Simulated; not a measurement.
# SnO2 (P4_2/mnm): Se_O, q = −1, part 2 of 2

Wanted: the geometry of Se_O at charge −1 in SnO2 (P4_2/mnm), and the states that it brings. We take a cell of 72 host atoms with 1 O taken out and 1 Se put in.

Plane-wave PAW DFT, r2SCAN; relaxation and single points of a defect supercell at fixed charge in a uniform background.

So far: The structure; Relaxing the atoms, r2SCAN.

## 2. Relaxing the atoms, r2SCAN (continued)

Level of this step: plane-wave PAW DFT, r2SCAN; relaxation of all atoms of a defect supercell at fixed charge in a uniform background; PAW set soft_1.

Relaxation path:

```
step  energy less that of the first step (eV)  largest force component (eV/Å)
   1                                   0.0000                         10.4813
   2                                  -4.9698                          2.2406
   3                                  -6.4869                          1.0093
   4                                  -6.6575                          0.3864
   5                                  -6.7063                          0.3928
   6                                  -6.7264                          0.0279
   7                                  -6.7264                          0.0277
   8                                  -6.7268                          0.0076
```

The atoms that moved most (Å, from the sites as typed, ahead of the random displacement, the mean shift of all atoms taken out):

```csv
atom,dx,dy,dz,length
Se28,0.323,0.491,0.000,0.587
Sn25,-0.325,0.145,0.000,0.356
O65,0.203,-0.159,-0.058,0.265
O71,0.202,-0.158,0.055,0.262
O30,-0.172,0.166,-0.025,0.240
O36,-0.170,0.165,0.027,0.239
Sn68,0.115,-0.161,0.102,0.223
Sn62,0.116,-0.160,-0.101,0.222
```

The largest force component ends at 0.0076 eV/Å, within the tolerance of 0.02 eV/Å. The energy fell by 6.73 eV, counted from the randomly displaced start.

Neighbours of Se28 at the end:

| atom | distance (Å) |
| --- | --- |
| Sn25 | 2.378 |
| Sn62 | 2.427 |
| Sn68 | 2.427 |
| O71 | 2.802 |
| O65 | 2.805 |
| O30 | 2.813 |
| O36 | 2.813 |
| O45 | 2.891 |
| O63 | 2.929 |

## 3. Levels and charges at this geometry

Defect states can disperse in a cell of this size, so the energy is taken again at a 2×2×2 shifted mesh, on the relaxed structure. This run also reports how far each state near the gap is spread, and the spin density at the nuclei.

The sampling is now a 2×2×2 shifted mesh.

Contents of qm1_M1.point/input.yaml:

```yaml
crystal:
  checkpoint: "../qm1_M1.relax.run"
  host: checkpoint
total_charge: -1
basis:
  ecutwfc: 500
  xc_grid: 2
hamiltonian:
  xc: r2scan
  pseudopotentials: { kind: paw, paw: { folder: soft_1 } }
kpoints:
  mp_grid: { grid: [2, 2, 2], shift: [0.5, 0.5, 0.5] }
magnetization:
  spin_polarized: true
  initial_magnetization: 1
  spin_locking: { lock_magnetization: hard }
scf:
  occupations: { method: fermi_dirac, width: 0.01 }
  max_iter: 100
output:
  forces: true
  eigenvalues: true
  charged_corrections:
    epsilon: [4.6, 4.6, 4.91]
    static_epsilon: [13.48, 13.48, 10.42]
    defect_position: [0.402971, 0.597029, 0.5]
  eigenstates: { localisation: true }
  populations: true
  efg: {}
  band_densities: [{ bands: [v1, v1] }, { bands: [c1, c1] }]
  write_density: true
  write_potential: true
  volumetric_format: npy
  elf: true
checkpoint:
  read: "../qm1_M1.relax.run"
  write: "../qm1_M1.point.run"
  compress: false
  write_wavefunctions: false
  write_every: 100000
```

Started as:

```bash
> dft run input.yaml --threads 4 --pin off --max-ram 15073MiB --backend cpu --events-out ev --progress --plain --runs-dir out
```

Numbers of over 12 decimals in the logs are rounded to 6 here.

The log of the run:

```text
[...]
crystal.checkpoint: the structure is that of <dir>, a `relax` run, at its step 8: its result, under r2scan at a charge of -1 e; 72 atoms read, 0 with a starting moment; crystal.structure_sha256 for this input is
Sn: output.efg is read without spin–orbit coupling, which moves field gradients at and beside such atoms by some per cent and up to a factor of two; PAW files take it under magnetization.noncollinear and magnetization.spin_orbit
[...]
Crystal: 72 atoms, lattice volume = 869.415 Å³
Basis set: ecut = 500 eV, 22119 PW (Γ), exchange–correlation on 144×144×144 points (8 copies of the dense FFT grid, shifted against one another)
Bands: 390, of which v1, the nominal top of the filled ones, is band 318 counted from 1 (317 counted from 0)
Symmetry: 1 space group operations
[...]
k-points: 4 of 8 (time reversal used)
[...]
Stability of the state it starts from, as read at its close in the collinear treatment: not read, because the mixer in use, unlike msr1, does not test its closes by its own steps (another_mixer); its run was given moments
Starting moments: Σ|m| = 1 μB on 72 of 72 sites; this step starts from the density that it was given
[...]
SCF iter   8: F=-177125.025473 eV  HF=-177125.025473 eV  |F-HF|=2.63e-8  |Δ(HF+E_count)|=   1.15e-8  Δρ=1.11e-6 (↑1.02e-6 ↓1.11e-6)  dr2=1.94e-8  dr2_τ=3.00e-10  dr2_m=1.49e-10  M=1.000 μB ∫|m|=1.058 μB  ethr=9.58e-12  ⟨swp⟩=8.0  Hψ=16032  notcnv=0
SCF 1 converged in 8 iterations: F = -177125.025473 eV  dr2 = 1.94e-8
[...]
this state was not tested for a lower state beside it, because the mixer in use, unlike msr1, does not test its closes by its own steps (another_mixer; see scf.mixing.algorithm and scf.lower_state_search)
SCF converged after 8 iterations
Magnetization: 1.0000 μB (318.0000 up, 317.0000 down)
Absolute magnetization: 1.0393 μB (∫|ρ↑−ρ↓|, with the PAW one-centre terms)
[...]
Per-site moments (μB) at R_I (Å): [(0.00701782, 0.845018), (0.00701719, 0.839331), (0.00797822, 0.846381), [... 69 left out ...]
Free energy (F): -177125.025473 eV
[...]
Internal energy: -177125.025473 eV  (E = F + TS)
E sigma→0 (E₀):  -177125.025473 eV
Fermi energy:    12.156471 (↑ 12.856336, ↓ 11.000264) eV
[...]
--- Forces (eV/Å), atoms counted from 1 ---
  atom   1  Sn    -0.00191553    -0.00258652    -0.00233089
  atom   2  Sn    -0.00066762     0.00336359    -0.00071459
  [... 9 atoms left out ...]
  atom  12  O     -0.00560296    -0.00923877    -0.01021881
  [... 5 atoms left out ...]
  atom  18  O     -0.00228281    -0.00070741    -0.02210902
  [... 6 atoms left out ...]
  atom  25  Sn    -0.00090084     0.00635923    -0.00081838
  [... 2 atoms left out ...]
  atom  28  Se     0.01512645     0.01124341     0.00432464
  atom  29  O      0.00719861     0.00741461     0.01773628
  [... 5 atoms left out ...]
  atom  35  O      0.01278409     0.00521010     0.01440674
  [... 9 atoms left out ...]
  atom  45  O     -0.00485814     0.00062449     0.00410995
  [... 16 atoms left out ...]
  atom  62  Sn    -0.00110999    -0.00670207    -0.00496683
  [... 5 atoms left out ...]
  atom  68  Sn     0.00628893     0.00361612    -0.00254887
  [... 2 atoms left out ...]
  atom  71  O      0.00088893     0.00356332     0.01039896
  [... 1 atom left out ...]
  max |Σ_I F_I| component: 7.89e-4 eV/Å
--- PAW observables at the nuclei: V_zz in 10²¹ V/m², potentials from the cell's mean, atoms counted from 1 ---
  [... 22 lines on atoms farther from the defect left out ...]
  atom  12  O  V_zz =   -10.244790   η = 0.1395   by run symmetry: allowed
            electrostatic potential = -627.332013 V   contact ρ = 2155.842107 e/Å³   contact ρ_s (e/Å³): all electrons +0.418109, valence +0.411760
  [... 10 lines on atoms farther from the defect left out ...]
  atom  18  O  V_zz =   -10.239880   η = 0.1369   by run symmetry: allowed
[...]
atom  25  Sn V_zz =   -16.628987   η = 0.6321   by run symmetry: allowed
[...]
atom  28  Se V_zz =   -19.065619   η = 0.3343   by run symmetry: allowed
[...]
atom  29  O  V_zz =   -10.373971   η = 0.0426   by run symmetry: allowed
[...]
atom  35  O  V_zz =   -10.369941   η = 0.0416   by run symmetry: allowed
[...]
atom  45  O  V_zz =   -10.206574   η = 0.1733   by run symmetry: allowed
[...]
atom  62  Sn V_zz =   -13.133961   η = 0.3372   by run symmetry: allowed
[...]
atom  68  Sn V_zz =   -13.142480   η = 0.3393   by run symmetry: allowed
[...]
atom  71  O  V_zz =   -10.436337   η = 0.1580   by run symmetry: allowed
[...]
F Makov-Payne    = n/a  (the rows are of the electrons' constant alone; dft place-levels tells what screens the charge)
[...]
--- Band table (eV; the first three rows and the last of 8) ---
[...]
[... further k-points left out ...]
--- Löwdin populations: 72 sites ---
  site symbol       q [e]    m [muB]
     0     Sn     12.1708     0.0233
     1     Sn     12.1581     0.0236
  [... 9 atoms left out ...]
    11      O      6.8737     0.0083
  [... 5 atoms left out ...]
    17      O      6.8737     0.0083
  [... 6 atoms left out ...]
    24     Sn     12.3170     0.0251
  [... 2 atoms left out ...]
    27     Se     16.2386     0.0214
    28      O      6.8707     0.0078
  [... 5 atoms left out ...]
    34      O      6.8707     0.0078
  [... 9 atoms left out ...]
    44      O      6.8697     0.0069
  [... 16 atoms left out ...]
    61     Sn     12.3277     0.0214
  [... 5 atoms left out ...]
    67     Sn     12.3278     0.0215
  [... 2 atoms left out ...]
    70      O      6.8770     0.0095
  [... 1 atom left out ...]
  spilling = 0.005063 (of n_electrons = 635.000000)
--- Band densities, each state counted as filled ---
  window                                       electrons  max residual (eV)  cut levels
  bands: [v1, v1]                    1.000000 + 1.000000             1.9e-4           0
  bands: [c1, c1]                    1.000000 + 1.000000             5.6e-5           0
```

Elapsed: 5.2 min, on 4 threads of Intel Xeon 6975P-C (Granite Rapids), shared host; peak memory 8.2 GiB.

In the SCF lines HF is the Harris–Foulkes energy and dr2 the Hartree energy of the density residual, in eV; the loop may stop once dr2 is under the threshold and the program's other checks hold. Hψ counts applications of the Hamiltonian.

Under r2SCAN at a 2×2×2 shifted mesh the largest force component on this structure is 0.02 eV/Å.

States next to the filling edge at the first k-point, on the run's own zero (eigenstates.tsv). The participation number counts the atoms that a state is spread over, of 72; bands count from 0.

| spin | band | energy (eV) | occupation | participation | largest share on | share |
| --- | --- | --- | --- | --- | --- | --- |
| down | 311 | 8.682 | 1.00 | 28.7 | O33 | 0.07 |
| down | 312 | 8.724 | 1.00 | 34.6 | O23 | 0.05 |
| down | 313 | 8.976 | 1.00 | 43.4 | O63 | 0.04 |
| down | 314 | 9.345 | 1.00 | 10.0 | Se28 | 0.22 |
| down | 315 | 9.415 | 1.00 | 8.5 | Se28 | 0.28 |
| down | 316 | 9.813 | 1.00 | 4.1 | Se28 | 0.47 |
| down | 317 | 12.173 | 0.00 | 68.9 | Sn61 | 0.02 |
| down | 318 | 13.666 | 0.00 | 67.2 | Sn61 | 0.03 |
| down | 319 | 13.733 | 0.00 | 67.7 | Sn38 | 0.02 |
| down | 320 | 13.886 | 0.00 | 67.3 | Sn7 | 0.03 |
| down | 321 | 14.379 | 0.00 | 58.4 | Sn61 | 0.04 |
| up | 312 | 8.706 | 1.00 | 34.6 | O23 | 0.05 |
| up | 313 | 8.957 | 1.00 | 43.5 | O63 | 0.04 |
| up | 314 | 9.324 | 1.00 | 9.9 | Se28 | 0.22 |
| up | 315 | 9.395 | 1.00 | 8.5 | Se28 | 0.28 |
| up | 316 | 9.787 | 1.00 | 4.1 | Se28 | 0.47 |
| up | 317 | 12.123 | 1.00 | 68.9 | Sn61 | 0.02 |
| up | 318 | 13.619 | 0.00 | 67.1 | Sn61 | 0.03 |
| up | 319 | 13.687 | 0.00 | 67.7 | Sn38 | 0.02 |
| up | 320 | 13.840 | 0.00 | 67.2 | Sn7 | 0.03 |
| up | 321 | 14.332 | 0.00 | 58.2 | Sn61 | 0.04 |
| up | 322 | 14.583 | 0.00 | 30.0 | Se28 | 0.09 |

Under r2SCAN at the first k-point of a 2×2×2 shifted mesh, the highest filled state is spin up, spread over 69 of 72 atoms, and the lowest empty one, 0.05 eV above it, is spin down, spread over 69 of 72 atoms.

Valence electrons by atom (Löwdin), nearest atoms first, with the excess over far atoms of the same element, which can also hold differences between inequivalent host sites (the log counts sites from 0):

| atom | distance from the centre (Å) | electrons | excess |
| --- | --- | --- | --- |
| Se28 | 0.59 | 16.239 | - |
| Sn68 | 2.27 | 12.328 | 0.164 |
| Sn62 | 2.27 | 12.328 | 0.164 |
| Sn25 | 2.40 | 12.317 | 0.153 |
| O45 | 2.70 | 6.870 | -0.002 |
| O18 | 2.95 | 6.874 | 0.002 |
| O12 | 2.95 | 6.874 | 0.002 |
| O35 | 3.01 | 6.871 | -0.001 |

The atoms' spheres hold 0.58 of the 1 μB, none over 0.02 μB.

Isotropic hyperfine couplings from the contact spin densities (Fermi contact term with core polarisation, no dipolar part), the largest:

```csv
atom,isotope,distance from the centre (Å),contact spin density (e/Å³),A (MHz)
Sn61,119Sn,3.60,7.31,-1814.6
Sn7,119Sn,3.62,6.28,-1559.6
Sn44,119Sn,4.26,6.06,-1506.2
Sn50,119Sn,4.25,6.06,-1504.2
Sn8,119Sn,5.75,5.67,-1408.5
Sn14,119Sn,5.75,5.66,-1406.7
Sn19,119Sn,3.81,5.59,-1389.1
Sn31,119Sn,3.80,5.59,-1388.5
Sn38,119Sn,6.20,5.46,-1355.8
Sn32,119Sn,4.29,5.27,-1308.4
```

Spin density in the ab plane at fractional z = 0.500, through the centre, with atoms of Sn and O and Se within 0.45 Å of it.

Ten even steps from '0' (-0.48 × 1e-2 e/Å³) to '9' (2.30 × 1e-2 e/Å³), each cell a mean:
```
123211111111111232111111111
268521121111112684211111111
247412222211112794122222111
122122232221111232233322211
111221123222111112322232211
112220023222221123310023211
122221222222222223310122211
112222222221122222333322111
112222211341022122233212442
111111112366432111222114873
111111111234321111111112442
111111111122111111111111111
112211111111111121111111111
147521111111112353111111111
148521222211112475212222111
123212333221111243122222211
111122223322111111222222211
111232002322111112210122211
112232112321111122211122111
111223222211111122222221111
111222222234311122222213442
111122221279511111222114862
111111111245311211111112431
111111111111111111111111111
```
Columns run along a (9.5 Å), rows up along b (9.5 Å). Atoms in or near the plane, at fractional coordinates: Sn at (0.25, 0.25), O at (0.10, 0.40), O at (0.40, 0.10), Sn at (0.22, 0.77), O at (0.08, 0.91), Se at (0.44, 0.65), Sn at (0.75, 0.25), O at (0.60, 0.39), O at (0.90, 0.10), Sn at (0.75, 0.75), O at (0.60, 0.91), O at (0.91, 0.60).

ELF in the ab plane at fractional z = 0.500, through the centre, with atoms of Sn and O and Se within 0.45 Å of it. It is the smooth field of the valence electrons, not physical close to the nuclei.

Ten even steps from '_' (0.00) to '@' (0.87), each cell a mean:
```
**%%@@@@%%--______..::::....++%%@@@@%%==______........
%%##++%%@@==..____________==%%##++%%@@++..__________==
@@%%**%%##--....__________==%%%%**%%%%==..__________++
##@@@@##--....::..________::**@@@@%%++::......______::
--++==::..____..::....::::....--++--::..__..::..______
____..::________::==**%%%%%%==........______....______
______....____..--##@@%%@@@@@@++......______..::--==--
--____..::::::--**@@##----%%@@##::..::......::**%%@@%%
**..____......==##@@**::..**%%**..__......::**@@##%%@@
**..__________--##%%%%**++####==..________--%%%%++**@@
--____________..==##%%%%%%##==..__________::##@@%%%%##
..::==++==..____..==****++--....----..____..==####**--
--##%%@@@@**..______........--##%%%%**::______..::..__
**%%**##@@##::____________--##%%%%@@%%==____________..
%%@@****@@**::..__________++@@##==%%%%==..__________::
##@@@@@@##--::::....______==@@@@%%@@**::......______..
::****++::..____....______..**%%##++::..__..::..______
____....::________::..______..::::....______....______
______..::..____..::::==--..______....______..::====::
--______..::....::==%%@@%%++..____..::......--##@@@@##
++________......==%%%%%%@@%%--______......::##%%##%%@@
++____________::##@@**++%%%%--__________..==%%%%++##@@
::__..________..**@@@@%%%%++..__..________--%%@@@@%%**
..==****==..____::**%%##==....==****==..__..++####++::
```
Columns run along a (9.5 Å), rows up along b (9.5 Å). Atoms in or near the plane, at fractional coordinates: Sn at (0.25, 0.25), O at (0.10, 0.40), O at (0.40, 0.10), Sn at (0.22, 0.77), O at (0.08, 0.91), Se at (0.44, 0.65), Sn at (0.75, 0.25), O at (0.60, 0.39), O at (0.90, 0.10), Sn at (0.75, 0.75), O at (0.60, 0.91), O at (0.91, 0.60).

Electrostatic potential energy in the ab plane at fractional z = 0.500, through the centre, with atoms of Sn and O and Se within 0.45 Å of it. With pseudopotentials it is smooth inside the atoms' cores, unlike the true potential.

Values in eV, 13 rows by 16 columns, each cell a mean:
```
 -4 -20   2  14  14  15  14  12   7 -17  -6  15  15  15  14  12
 -1 -20  -6  -4   1  11  14  14   8 -19 -12   6   4  10  13  14
 14   7 -13   5 -11   2  12  13  15  12   0 -10  -5  -9  11  15
 15   8 -13   0 -12   0  -2   0   6  12  -4  -5   5 -12  10  15
 14  13   7   1   6   1   5  12  -3  11   9  -2  -4   0 -17  -3
 12  13  14  14  14  10   0  -2   5  12  14  14  14   6 -20  -9
 10   4  11  16  16  15  13  11  11   9  14  16  16  15  13  11
  2 -26 -14  13  12  13  14  13   3 -24 -12  13  12  13  14  13
 13  -3  -2  -8 -10   2  12  15  11 -10  -6  -7  -9   3  12  15
 16  13  -6   1  10 -13  10  15  16  13  -5   0   9 -13  10  15
 15  13   3 -11  -9  -4   1  12  16  13   2 -11  -8  -6   0  11
 14  14  13  10   9  -2 -26 -11  14  14  12   9   8  -4 -26 -10
 11  13  15  15  16  12  -2   5  11  13  15  16  16  12  -2   6
```
Columns run along a (9.5 Å; values clipped at the 3rd and 97th percentile), rows up along b (9.5 Å). Atoms in or near the plane, at fractional coordinates: Sn at (0.25, 0.25), O at (0.10, 0.40), O at (0.40, 0.10), Sn at (0.22, 0.77), O at (0.08, 0.91), Se at (0.44, 0.65), Sn at (0.75, 0.25), O at (0.60, 0.39), O at (0.90, 0.10), Sn at (0.75, 0.75), O at (0.60, 0.91), O at (0.91, 0.60).

From the caveats of place-levels on the r2SCAN run of this state at a 2×2×2 shifted mesh, each cut to its opening words:

- charge −1 (1 μB): it parts from the run at its places by a charge that spreads by about 4.5 Å along one vector (1.6 Å or more is wide), by its potential at epsilon [4.6, 4.6, [...]
- charge −1 (1 μB): a band-filling correction moves a carrier to the host's band edge, which changes its energy by -1.200 eV
- charge −1 (1 μB): its displacements don't fall off away from the defect: farther atoms stand 0.053 Å off the host's places
- charge −1 (1 μB): flagged: stability check not made

## 4. Summary of results

```
charge                                                                 : −1
total moment                                                           : 1.00 μB, locked in the input
energy gained in the first finished relaxation of this state as set up : 6.73 eV, from the randomly displaced start
largest displacement from the ideal sites                              : 0.59 Å
neighbours of Se28                                                     : Sn 2.38, Sn 2.43, Sn 2.43, O 2.80, O 2.81, O 2.81, O 2.81 Å
move of Se28 off its site                                              : 0.59 Å
highest filled state at the first k-point                              : spin up, spread over 69 of 72 atoms
lowest empty state at the first k-point                                : 0.05 eV above it, spin down, spread over 69 of 72 atoms
```

**Reading.** At charge −1 the cell relaxes by 6.73 eV from its start (a figure that depends in part on that start) in its first finished relaxation; after the last one (r2SCAN) atoms stand up to 0.59 Å from the ideal sites; at the first k-point the highest filled state is spread over 69 of 72 atoms and the lowest empty one lies 0.05 eV above it. place-levels (r2SCAN) holds charge −1 at 1 μB, and puts (0/−1) at 1.81 eV (with band filling) above the valence top, with a gap of 1.80 eV. The energy fell by 6.727 eV from the randomly displaced start; against the sites as typed, Se28 ends farthest off, by 0.59 Å, once the mean shift is taken out. Against a neutral run at the same places, place-levels reads the difference in charge as wide (4.52 Å where it is widest against the cell, wide from 1.65 Å); the carrier so read can be that of either run. Under r2SCAN at a 2×2×2 shifted mesh, the place-levels run that reads this state adds a band-filling term of -1.20 eV, which it does where it finds carriers beyond a band edge of the host. Under r2SCAN the spin or a carrier reads as spread out; as far as it is, those hyperfine couplings shrink as the cell grows and aren't those of a centre alone. What this leaves open: r2SCAN makes the gap too small and tends to spread out bound carriers; spin–orbit coupling, which can matter with heavy atoms, is left out.

[Logs are printed without paths, hosts, clocks, repeated set-up lines and the standing remarks that a program may print on its own settings, such as how far it seeks lower states.]

[Hosts, paths, dates, database ids (printed as entryN), source tags and the programs' standing remarks are cut or masked in the printed files.]

[A defect's name tells the site on which it was built; relaxed atoms can leave that site.]

[For some hosts the program warned that the k-mesh of the response run may be too coarse for force constants and the static dielectric constant; such warnings are not shown here.]
